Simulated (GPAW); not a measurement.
## Optical spectrum of NaH, level by level

How far do the settings move the optical read-outs of NaH?

Method: DFT, LDA, plane-wave PAW (GPAW data sets), scalar-relativistic, RPA, optical limit, in GPAW 26.7.0.

## Step 1: The starting structure

Symmetry: Fm-3m, No. 225, cubic system. Conventional cell: a = 4.880 Å, b = 4.880 Å, c = 4.880 Å, α = 90.00°, β = 90.00°, γ = 90.00°. Nearest to Na lie 6 H at 2.44 Å. Nearest to H lie 6 Na at 2.44 Å. Farther neighbours are not listed.

## Step 2: Ground state

The self-consistent density comes first; it also tells whether there is a gap, which decides the occupations and the need for a Drude term.

This step: DFT, LDA, plane-wave PAW (GPAW data sets), scalar-relativistic, ground state (GPAW 26.7.0).

gs.py

```python
from ase import Atoms
from ase.dft.bandgap import bandgap
from gpaw import GPAW, PW, FermiDirac

atoms = Atoms(['Na', 'H'],
              cell=[[0.000000000000, 2.440000000000, 2.440000000000],
                    [2.440000000000, 0.000000000000, 2.440000000000],
                    [2.440000000000, 2.440000000000, 0.000000000000]],
              scaled_positions=[[0.000000000000, 0.000000000000, 0.000000000000],
                                [0.500000000000, 0.500000000000, 0.500000000000]],
              pbc=[True, True, True])
atoms.calc = GPAW(mode=PW(500), xc='LDA', kpts={'size': (8, 8, 8), 'gamma': True},
                  occupations=FermiDirac(0.05), maxiter=150, txt='gs.txt')
print('energy (eV)', atoms.get_potential_energy())
print('Fermi level (eV)', atoms.calc.get_fermi_level())
print('valence electrons', atoms.calc.get_number_of_electrons())
print('gap (eV)', bandgap(atoms.calc, output=None)[0])
print('direct gap (eV)', bandgap(atoms.calc, direct=True, output=None)[0])
atoms.calc.write('gs.gpw')
```

Started as:

```bash
OMP_NUM_THREADS=1 python gs.py
```

Numbers of over 12 decimals in the logs are rounded to 6 here.

The program printed:

```text
__  _  _
 | _ |_)|_||  |
 |__||  | ||/\| - 26.7.0

Versions:
  Python: 3.12.14
  ASE:    3.29.0
  Numpy:  2.5.5
  Scipy:  1.18.1
  Libxc:  7.0.0

Input parameters:
  mode=PW(ecut=500.0),
  kpts=MonkhorstPack(size=(8, 8, 8), gamma=True),
  maxiter=150,
  occupations=Occupations(name='fermi-dirac', width=0.05, fixmagmom=False),
  xc=XC(name='LDA')

Diagonalizing LCAO Hamiltonian
Converting LCAO to pw mode

[...]
|          6 |        14.596 |     0.000 |
|          7 |        14.596 |     0.000 |

Gap: 3.365 eV
Transition (v -> c):
  (s=0, k=16, n=3, [0.50, 0.25, -0.25]) -> (s=0, k=28, n=4, [0.50, 0.50, 0.50])
Direct/indirect transitions are different
Direct gap: 4.262 eV
Transition at: (s=0, k=28, n=3, [0.50, 0.50, 0.50])

--- standard output ---
energy (eV) -5.387490
Fermi level (eV) -0.136337
valence electrons 8.0
gap (eV) 3.365266
direct gap (eV) 4.262343
[key lines of the parts left out:]
Converged in 7 steps
Free energy:      -5.387490
dipole moment: (-4.597727, -4.597727, -4.597727)  # |e|*Ang
```

Run time: 4.2 s. Hardware: 1 thread of Arm Neoverse V1, shared host; peak memory 0.12 GiB.

Read-outs, printed or worked out from the files:

- energy: -5.387 eV
- Fermi energy: -0.1363 eV
- gap on the k-mesh: 3.365 eV
- direct gap on the mesh: 4.262 eV
- electrons: 8

There is a gap, 3.37 eV on this mesh (points off the mesh can give less), so no carriers' term is needed.

## Step 3: Bands for the response

At the fixed density, many empty bands are solved on the mesh of the response, since the spectrum sums over them.

This step: DFT, LDA, plane-wave PAW (GPAW data sets), scalar-relativistic, bands at fixed density (GPAW 26.7.0).

nscf.py

```python
from ase.dft.bandgap import bandgap
from gpaw import GPAW, FermiDirac

calc = GPAW('gs.gpw').fixed_density(kpts={'size': (14, 14, 14), 'gamma': True}, nbands=27, convergence={'bands': 21},
                                    occupations=FermiDirac(0.001), txt='nscf.txt')
print('gap (eV)', bandgap(calc, output=None)[0])
print('direct gap (eV)', bandgap(calc, direct=True, output=None)[0])
print('top band over the Fermi level (eV)', min(calc.get_eigenvalues(kpt=k)[20] for k in range(len(calc.get_ibz_k_points()))) - calc.get_fermi_level())
calc.write('full.gpw', mode='all')
```

Started as:

```bash
OMP_NUM_THREADS=1 python nscf.py
```

The program printed:

```text
Diagonalizing LCAO Hamiltonian
Converting LCAO to pw mode
convergence criteria:
- Maximum integral of absolute [eigenst]ate change: 4e-08 eV^2 / valence electron
maximum number of iterations: 150

SCF iterations
|iter     |      energy | eigst |  dens |
|iter:   1||             | +3.49 |       |
|iter:   2||             | +1.57 |       |
|iter:   3||             | -1.13 |       |
|iter:   4||             | -2.88 |       |
|iter:   5||             | -4.84 |       |
|iter:   6||             | -6.36 |       |
|iter:   7||             | -7.12 |       |
|iter:   8||             | -7.75c|       |
SCF steps: 8
  __  _  _
 | _ |_)|_||  |
 |__||  | ||/\| - 26.7.0

Versions:
  Python: 3.12.14
  ASE:    3.29.0
  Numpy:  2.5.5
  Scipy:  1.18.1
  Libxc:  7.0.0

Input parameters:
  mode=PW(ecut=500.0),
  convergence={'bands': 21},
  gpts=array([18, 18, 18]),
  kpts=MonkhorstPack(size=(14, 14, 14), gamma=True),
  maxiter=150,
  nbands=27,
  occupations=Occupations(name='fermi-dirac', width=0.001, fixmagmom=False),
  parallel={},
  xc=XC(name='LDA')

--- standard output ---
gap (eV) 3.375187
direct gap (eV) 4.262343
top band over the Fermi level (eV) 33.825009
```

Run time: 32 s. Hardware: 1 thread; peak memory 0.17 GiB.

Read-outs, printed or worked out from the files:

```
gap on the k-mesh : 3.375 eV
```

## Step 4: Dielectric function, RPA

Transitions between filled and empty bands, summed over the zone, give the optical response, so mesh, band count and broadening shape it.

The induced potential is part of this response.

This step: DFT, LDA, plane-wave PAW (GPAW data sets), scalar-relativistic, RPA, optical limit (GPAW 26.7.0).

df.py

```python
from gpaw.response.df import DielectricFunction

df = DielectricFunction('full.gpw', frequencies={'type': 'nonlinear', 'domega0': 0.03, 'omega2': 8},
                        ecut=30,
                        eta=0.1,
                        nbands=21,
                        txt='df.txt')
for direction in ['x']:
    df.get_dielectric_function(xc='RPA', direction=direction, filename=f'df_{direction}.csv')
```

Started as:

```bash
OMP_NUM_THREADS=1 python df.py
```

The program printed:

```text
Using integrator: PointIntegrator
NonLinearFrequencyDescriptor(from 0.000 to 65.973 eV, 499 points)
Nonperiodic BCs:  [False False False]
Using integrator: PointIntegrator
NonLinearFrequencyDescriptor(from 0.000 to 65.973 eV, 499 points)
Nonperiodic BCs:  [False False False]

Calculating chi0 body with:
    Ground state adapter containing:
    Number of spins: 1
    Number of kpoints: 2744
    Number of irreducible kpoints: 104
    Number of completely occupied states: 4
    Number of partially occupied states: 4

    Linear response parametrization:
    q_c: [0.0, 0.0, 0.0]
[...]
Calculating chi0 optical extensions with:
    Ground state adapter containing:
    Number of spins: 1
    Number of kpoints: 2744
    Number of irreducible kpoints: 104
    Number of completely occupied states: 4
    Number of partially occupied states: 4

    Linear response parametrization:
    Number of frequency points: 499
    Planewave cutoff: 30.0
    Number of bands: 21
    Number of planewaves: 15
    Broadening (eta): 0.1
Integrating chi0 head and wings.

Symmetries of q_c:
    Direct symmetries (Uq -> q): 48
    Indirect symmetries (TUq -> q): 0
In total 48 allowed symmetries.

104 groups of equivalent kpoints. 96.209913% reduction.

Integral kind: spectral function wings
```

Elapsed: 5.4 s, on 1 thread; peak memory 0.17 GiB.

Numbers from this step:

| Property | Result |
| --- | --- |
| electronic dielectric constant ε∞, mean over x, y and z (by symmetry where fewer were run) | 3.068 |
| main peak of Im epsilon, first axis | 5.171 eV |
| centre of weight of the strongest loss peak in the window | 10.47 eV |

The Im ε, E ∥ x has structure finer than the step of the table below, so its rows give means over 1 eV, whole bins alone (the curve runs from 0 to 29.9 eV). Peaks (eV: height): 5.2: 9.37, 6.5: 4.00.

Values under the direct gap are tails of Lorentzian lines. The Im ε, E ∥ x by photon energy; means over each step:

| photon energy (eV) | Im ε, E ∥ x |
| --- | --- |
| 1 | 0.0142 |
| 2 | 0.0368 |
| 3 | 0.0969 |
| 4 | 1.01 |
| 5 | 7.04 |
| 6 | 4.07 |
| 7 | 2.06 |
| 8 | 1.15 |
| 9 | 0.838 |
| 10 | 0.629 |
| 11 | 0.495 |
| 12 | 0.356 |
| 13 | 0.293 |
| 14 | 0.250 |
| 15 | 0.198 |
| 16 | 0.130 |
| 17 | 0.114 |
| 18 | 0.0774 |
| 19 | 0.0649 |
| 20 | 0.0706 |
| 21 | 0.132 |
| 22 | 0.110 |
| 23 | 0.0900 |
| 24 | 0.0778 |
| 25 | 0.0675 |
| 26 | 0.0829 |
| 27 | 0.135 |
| 28 | 0.0945 |
| 29 | 0.0939 |

## Step 5: Bootstrap kernel with scissors of 2 eV

A long-range kernel whose strength is iterated with ε.

This step: DFT, LDA, plane-wave PAW (GPAW data sets), scalar-relativistic, linear-response TDDFT with the bootstrap kernel, optical limit (GPAW 26.7.0).

df.py: that of step 4 with these lines changed.

```diff
@@ -6,4 +6,5 @@
                         nbands=21,
+                        eshift=2,
                         txt='df.txt')
 for direction in ['x']:
-    df.get_dielectric_function(xc='RPA', direction=direction, filename=f'df_{direction}.csv')
+    df.get_dielectric_function(xc='Bootstrap', direction=direction, filename=f'df_{direction}.csv')
```

Started as:

```bash
OMP_NUM_THREADS=1 python df.py
```

The program printed:

```text
Using integrator: PointIntegrator
NonLinearFrequencyDescriptor(from 0.000 to 65.973 eV, 499 points)
Nonperiodic BCs:  [False False False]
Using integrator: PointIntegrator
NonLinearFrequencyDescriptor(from 0.000 to 65.973 eV, 499 points)
Nonperiodic BCs:  [False False False]

Calculating chi0 body with:
    Ground state adapter containing:
    Number of spins: 1
    Number of kpoints: 2744
    Number of irreducible kpoints: 104
    Number of completely occupied states: 4
    Number of partially occupied states: 4

    Linear response parametrization:
    q_c: [0.0, 0.0, 0.0]
[...]
Calculating chi0 optical extensions with:
    Ground state adapter containing:
    Number of spins: 1
    Number of kpoints: 2744
    Number of irreducible kpoints: 104
    Number of completely occupied states: 4
    Number of partially occupied states: 4

    Linear response parametrization:
    Number of frequency points: 499
    Planewave cutoff: 30.0
    Number of bands: 21
    Number of planewaves: 15
    Broadening (eta): 0.1
Integrating chi0 head and wings.

Symmetries of q_c:
    Direct symmetries (Uq -> q): 48
    Indirect symmetries (TUq -> q): 0
In total 48 allowed symmetries.

104 groups of equivalent kpoints. 96.209913% reduction.

Integral kind: spectral function wings
```

Run time: 5.4 s. Hardware: 1 thread; peak memory 0.17 GiB.

This step gave:

- electronic dielectric constant ε∞, mean over x, y and z (by symmetry where fewer were run): 3.212
- main peak of Im epsilon, first axis: 6.120 eV
- centre of weight of the strongest loss peak in the window: 11.96 eV

The Im ε has structure finer than the step of the table below, so its rows give means over 1 eV, whole bins alone (the curve runs from 0 to 29.9 eV). Peaks (eV: height): base run 5.2: 9.37, 6.5: 4.00; bootstrap kernel with scissors of 2 eV 6.1: 41.2.

The runs together. Im ε against photon energy; means over each step:

| photon energy (eV) | base run | bootstrap kernel with scissors of 2 eV |
| --- | --- | --- |
| 1 | 0.0142 | 0.0106 |
| 2 | 0.0368 | 0.0250 |
| 3 | 0.0969 | 0.0511 |
| 4 | 1.01 | 0.118 |
| 5 | 7.04 | 0.471 |
| 6 | 4.07 | 12.5 |
| 7 | 2.06 | 3.96 |
| 8 | 1.15 | 1.68 |
| 9 | 0.838 | 1.03 |
| 10 | 0.629 | 0.724 |
| 11 | 0.495 | 0.567 |
| 12 | 0.356 | 0.468 |
| 13 | 0.293 | 0.384 |
| 14 | 0.250 | 0.286 |
| 15 | 0.198 | 0.244 |
| 16 | 0.130 | 0.215 |
| 17 | 0.114 | 0.165 |
| 18 | 0.0774 | 0.114 |
| 19 | 0.0649 | 0.100 |
| 20 | 0.0706 | 0.0692 |
| 21 | 0.132 | 0.0617 |
| 22 | 0.110 | 0.0696 |
| 23 | 0.0900 | 0.127 |
| 24 | 0.0778 | 0.0975 |
| 25 | 0.0675 | 0.0802 |
| 26 | 0.0829 | 0.0679 |
| 27 | 0.135 | 0.0595 |
| 28 | 0.0945 | 0.0793 |
| 29 | 0.0939 | 0.132 |

ε∞ goes from 3.07 to 3.21, the main peak, at 5.17 eV before, now lies at 6.12 eV and the centre of weight of the strongest loss peak goes from 10.5 to 12.0 eV, at about the same cost with the bands' step included (this step alone took 5.4 s, against 5.4 s). Kernel and scissors change together here, so their effects are mixed.

## Step 6: Local-field cutoff, 100 eV

Local fields come from the short-wavelength part of the response; the cutoff sets how many plane waves describe it.

This step: DFT, LDA, plane-wave PAW (GPAW data sets), scalar-relativistic, RPA, optical limit (GPAW 26.7.0).

df.py

```python
from gpaw.response.df import DielectricFunction

df = DielectricFunction('full.gpw', frequencies={'type': 'nonlinear', 'domega0': 0.03, 'omega2': 8},
                        ecut=100,
                        eta=0.1,
                        nbands=21,
                        txt='df.txt')
for direction in ['x']:
    df.get_dielectric_function(xc='RPA', direction=direction, filename=f'df_{direction}.csv')
```

Started as:

```bash
OMP_NUM_THREADS=1 python df.py
```

The program printed:

```text
Using integrator: PointIntegrator
NonLinearFrequencyDescriptor(from 0.000 to 65.973 eV, 499 points)
Nonperiodic BCs:  [False False False]
Using integrator: PointIntegrator
NonLinearFrequencyDescriptor(from 0.000 to 65.973 eV, 499 points)
Nonperiodic BCs:  [False False False]

Calculating chi0 body with:
    Ground state adapter containing:
    Number of spins: 1
    Number of kpoints: 2744
    Number of irreducible kpoints: 104
    Number of completely occupied states: 4
    Number of partially occupied states: 4

    Linear response parametrization:
    q_c: [0.0, 0.0, 0.0]
[...]
Calculating chi0 optical extensions with:
    Ground state adapter containing:
    Number of spins: 1
    Number of kpoints: 2744
    Number of irreducible kpoints: 104
    Number of completely occupied states: 4
    Number of partially occupied states: 4

    Linear response parametrization:
    Number of frequency points: 499
    Planewave cutoff: 100.0
    Number of bands: 21
    Number of planewaves: 59
    Broadening (eta): 0.1
Integrating chi0 head and wings.

Symmetries of q_c:
    Direct symmetries (Uq -> q): 48
    Indirect symmetries (TUq -> q): 0
In total 48 allowed symmetries.

104 groups of equivalent kpoints. 96.209913% reduction.

Integral kind: spectral function wings
```

It took 6.2 s on 1 thread; peak memory 0.25 GiB.

Numbers from this step:

| Item | Value |
| --- | --- |
| electronic dielectric constant ε∞, mean over x, y and z (by symmetry where fewer were run) | 3.058 |
| main peak of Im epsilon, first axis | 5.172 eV |
| centre of weight of the strongest loss peak in the window | 10.45 eV |

The Im ε has structure finer than the step of the table below, so its rows give means over 1 eV, whole bins alone (the curve runs from 0 to 29.9 eV). Peaks (eV: height): base run 5.2: 9.37, 6.5: 4.00; local-field cutoff, 100 eV 5.2: 9.32, 6.5: 3.98.

The runs together. Table of Im ε by photon energy; means over each step:

| photon energy (eV) | base run | local-field cutoff, 100 eV |
| --- | --- | --- |
| 1 | 0.0142 | 0.0142 |
| 2 | 0.0368 | 0.0366 |
| 3 | 0.0969 | 0.0963 |
| 4 | 1.01 | 1.01 |
| 5 | 7.04 | 7.00 |
| 6 | 4.07 | 4.06 |
| 7 | 2.06 | 2.06 |
| 8 | 1.15 | 1.14 |
| 9 | 0.838 | 0.834 |
| 10 | 0.629 | 0.626 |
| 11 | 0.495 | 0.492 |
| 12 | 0.356 | 0.354 |
| 13 | 0.293 | 0.291 |
| 14 | 0.250 | 0.248 |
| 15 | 0.198 | 0.197 |
| 16 | 0.130 | 0.129 |
| 17 | 0.114 | 0.113 |
| 18 | 0.0774 | 0.0764 |
| 19 | 0.0649 | 0.0633 |
| 20 | 0.0706 | 0.0679 |
| 21 | 0.132 | 0.126 |
| 22 | 0.110 | 0.108 |
| 23 | 0.0900 | 0.0882 |
| 24 | 0.0778 | 0.0779 |
| 25 | 0.0675 | 0.0680 |
| 26 | 0.0829 | 0.0831 |
| 27 | 0.135 | 0.134 |
| 28 | 0.0945 | 0.0943 |
| 29 | 0.0939 | 0.0927 |

ε∞ goes from 3.07 to 3.06, the main peak stays at 5.17 eV and the centre of weight of the strongest loss peak stays at 10.5 eV, at about the same cost with the bands' step included (this step alone took 6.2 s, against 5.4 s).

## Step 7: Another setting tried

In this try the input is made faulty on purpose, to show what that does.

df.py

```python
from gpaw.response.df import DielectricFunction

df = DielectricFunction('full.gpw', frequencies={'type': 'nonlinear', 'domega0': 0.03, 'omega2': 8},
                        ecut=30,
                        eta=0.1,
                        nbands=21,
                        txt='df.txt')
for direction in ['w']:
    df.get_dielectric_function(xc='RPA', direction=direction, filename=f'df_{direction}.csv')
```

Started as:

```bash
OMP_NUM_THREADS=1 python df.py
```

The program printed:

```text
Using integrator: PointIntegrator
NonLinearFrequencyDescriptor(from 0.000 to 65.973 eV, 499 points)
Nonperiodic BCs:  [False False False]
Using integrator: PointIntegrator
NonLinearFrequencyDescriptor(from 0.000 to 65.973 eV, 499 points)
Nonperiodic BCs:  [False False False]

Calculating chi0 body with:
    Ground state adapter containing:
    Number of spins: 1
    Number of kpoints: 2744
    Number of irreducible kpoints: 104
    Number of completely occupied states: 4
    Number of partially occupied states: 4

    Linear response parametrization:
    q_c: [0.0, 0.0, 0.0]
    Number of frequency points: 499
    Planewave cutoff: 30.0
    Number of bands: 21
    Number of planewaves: 15
    Broadening (eta): 0.1

Integrating chi0 body.

Symmetries of q_c:
    Direct symmetries (Uq -> q): 48
    Indirect symmetries (TUq -> q): 0
In total 48 allowed symmetries.

104 groups of equivalent kpoints. 96.209913% reduction.

Integral kind: spectral function

Calculating chi0 optical extensions with:
    Ground state adapter containing:
    Number of spins: 1
    Number of kpoints: 2744
    Number of irreducible kpoints: 104
    Number of completely occupied states: 4
    Number of partially occupied states: 4

    Linear response parametrization:
    Number of frequency points: 499
    Planewave cutoff: 30.0
    Number of bands: 21
    Number of planewaves: 15
    Broadening (eta): 0.1
Integrating chi0 head and wings.

Symmetries of q_c:
    Direct symmetries (Uq -> q): 48
    Indirect symmetries (TUq -> q): 0
In total 48 allowed symmetries.

104 groups of equivalent kpoints. 96.209913% reduction.

Integral kind: spectral function wings

--- standard output ---
[traceback left out]
KeyError: 'w'
```

Elapsed: 5.4 s, on 1 thread; peak memory 0.17 GiB.

The run ended with an error.

The fault put into the input: a direction that is no axis.

The base run's input doesn't have this fault.

(Part 1 of 2 ends here.)

[Machine, clock and banner lines and Python warnings are left out of the logs.]

[Logs are printed without paths, hosts, clocks, repeated set-up lines and the standing remarks that a program may print on its own settings, such as how far it seeks lower states.]

[Hosts, paths, dates, database ids (printed as entryN), source tags and the programs' standing remarks are cut or masked in the printed files.]
